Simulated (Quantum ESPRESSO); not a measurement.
# NiH2O2: energy against a fixed spin moment, part 2 of 2

How stiff is the total moment of NiH2O2, and does E(M) have further minima?

Quantum ESPRESSO 7.5; PBE; plane waves with GBRV 1.5 PBE potentials, no spin-orbit coupling.

So far, absolute magnetization (μB): step 2 (the free run) 2.04; step 4 (tot magnetization 0.27, fixed moment 0.27 μB a cell) 0.278.

## 5. Moment fixed at 0.539 μB

pw.in reads:

```
&CONTROL
  calculation = 'scf'
  prefix = 'pwscf'
  outdir = './tmp'
  pseudo_dir = './pseudo'
  disk_io = 'nowf'
  tprnfor = .true.
  tstress = .true.
/
&SYSTEM
  ibrav = 0
  celldm(1) = 8
  nat = 5
  ntyp = 3
  ecutwfc = 40
  ecutrho = 280
  nbnd = 42
  occupations = 'smearing'
  smearing = 'fd'
  degauss = 0.00734986
  nspin = 2
  starting_magnetization(1) = 0.0299
  starting_magnetization(2) = 0
  starting_magnetization(3) = 0
  tot_magnetization = 0.539
/
&ELECTRONS
  conv_thr = 1d-08
  electron_maxstep = 150
  mixing_beta = 0.1
/
ATOMIC_SPECIES
Ni     58.6934 ni_pbe_v1.4.uspp.F.UPF
H       1.0080 h_pbe_v1.4.uspp.F.UPF
O      15.9990 o_pbe_v1.2.uspp.F.UPF
CELL_PARAMETERS alat
   0.7385994558100    0.0000000000000    0.0000000000000
  -0.3692997279050    0.6396458919639    0.0000000000000
   0.0000000000000    0.0000000000000    1.0880098162533
ATOMIC_POSITIONS crystal
Ni      0.0000000000    0.0000000000    0.0000000000
H       0.3333333333    0.6666666667    0.4537000000
H       0.6666666667    0.3333333333    0.5463000000
O       0.3333333333    0.6666666667    0.2153000000
O       0.6666666667    0.3333333333    0.7847000000
K_POINTS automatic
8 8 8 0 0 0
```

The run is started by

```sh
OMP_NUM_THREADS=1 mpirun -n 2 pw.x -nk 2 -in pw.in > pw.out
```

Log:

```text
     [... lines left out ...]
Program PWSCF v.7.5 starts
     [... lines left out ...]
     number of atoms/cell      =            5
     [... lines left out ...]
     number of electrons       =        32.00 (up:  16.27, down:  15.73)
     number of Kohn-Sham states=           42
     kinetic-energy cutoff     =      40.0000  Ry
     charge density cutoff     =     280.0000  Ry
     scf convergence threshold =      1.0E-08
     [... lines left out ...]
     12 Sym. Ops., with inversion, found
     [... lines left out ...]
     number of k points=    65  Fermi-Dirac smearing, width (Ry)=  0.0073
     [... lines left out ...]
     iteration # 14     ecut=    40.00 Ry     beta= 0.10
     [... lines left out ...]
     Magnetic moment per site  (integrated on atomic sphere of radius R)
     atom   1 (R=0.201)  charge= 15.6236  magn=  0.4608
     atom   2 (R=0.107)  charge=  0.4113  magn=  0.0002
     atom   3 (R=0.107)  charge=  0.4113  magn=  0.0002
     atom   4 (R=0.107)  charge=  2.4600  magn=  0.0205
     atom   5 (R=0.107)  charge=  2.4600  magn=  0.0205
     [... lines left out ...]
     the spin up/dw Fermi energies are     8.0094    8.3597 ev
!    total energy              =    -410.13872092 Ry
     estimated scf accuracy    <          6.6E-09 Ry
     smearing contrib. (-TS)   =      -0.00943197 Ry
     [... lines left out ...]
     total magnetization       =     0.54 Bohr mag/cell
     absolute magnetization    =     0.55 Bohr mag/cell
     convergence has been achieved in  14 iterations
     [... lines left out ...]
     Total force =     0.239289     Total SCF correction =     0.000111
     [... lines left out ...]
          total   stress  (Ry/bohr**3)                   (kbar)     P=      -89.73
     [... lines left out ...]
```

Run time: 51 s. Hardware: 2 MPI ranks of Arm Neoverse V2, shared host; peak memory 0.28 GiB; 1.7 min of CPU time.

This step gave:

* magnetization: 0.539 μB
* absolute magnetization: 0.555 μB
* half the difference of the two Fermi energies: -175.2 meV
* largest moment: 0.4608 μB

## 6. E(M)

The runs not shown differ in the target, the start and the number of states alone. The point at 2.00 μB is the free run, entered with slope zero.

Table of energy over the lowest by total spin moment:

```
total spin moment (μB a cell)  energy over the lowest (meV a cell)
                         0.00                                  541
                         0.27                                  530
                         0.54                                  494
                         0.81                                  435
                         1.08                                  354
                         1.35                                  255
                         1.62                                  143
                         1.89                                 31.8
                         2.00                                    0
                         2.16                                  192
                         2.43                                  707
                         2.70                                 1348
```

dE/dM against total spin moment:

```
total spin moment (μB a cell)  dE/dM (meV/μB)
                         0.00         -0.0611
                         0.27           -87.7
                         0.54            -175
                         0.81            -260
                         1.08            -337
                         1.35            -397
                         1.62            -426
                         1.89            -370
                         2.00               0
                         2.16            1598
                         2.43            2190
                         2.70            2536
```

Table of largest site moment by total spin moment:

```
total spin moment (μB a cell)  largest site moment (μB)
                         0.00                    3.4e-5
                         0.27                     0.232
                         0.54                     0.461
                         0.81                     0.687
                         1.08                     0.906
                         1.35                      1.12
                         1.62                      1.32
                         1.89                      1.51
                         2.00                      1.58
                         2.16                      1.63
                         2.43                      1.71
                         2.70                      1.77
```

## 7. Outcome

| Property | Result |
| --- | --- |
| moment of the free run | 2.00 μB a cell |
| energy at zero total moment | 541 meV a cell over the lowest |

At zero total moment the site moments vanish, so the 541 meV a cell is the energy of forming them. The points show one minimum alone. The free run has a whole-number moment, and the slope goes from -370 to 1598 meV/μB between its neighbours: a kink, as where a spin channel has a gap, so no stiffness is given. The cell holds one seeded atom, so opposed orders, which may lie lower, cannot form in it. Energies are free energies at an electronic temperature of 1160 K, which lowers moments and differences where the moments are itinerant. No Hubbard term acts here. In such compounds local and semilocal functionals without one often delocalise the d electrons, and can shrink or lose moments and miss the size, sign and order of the couplings.

[Logs and program files are shortened in this print: banners, set-up blocks, solver, clock and traceback lines can be left out without a mark of their own.]

[Logs are printed without paths, hosts, clocks, repeated set-up lines and the standing remarks that a program may print on its own settings, such as how far it seeks lower states.]

[Hosts, paths, dates, database ids (printed as entryN), source tags and the programs' standing remarks are cut or masked in the printed files.]

[Where a cell is said to come from a database of computed structures, the database is the Materials Project.]
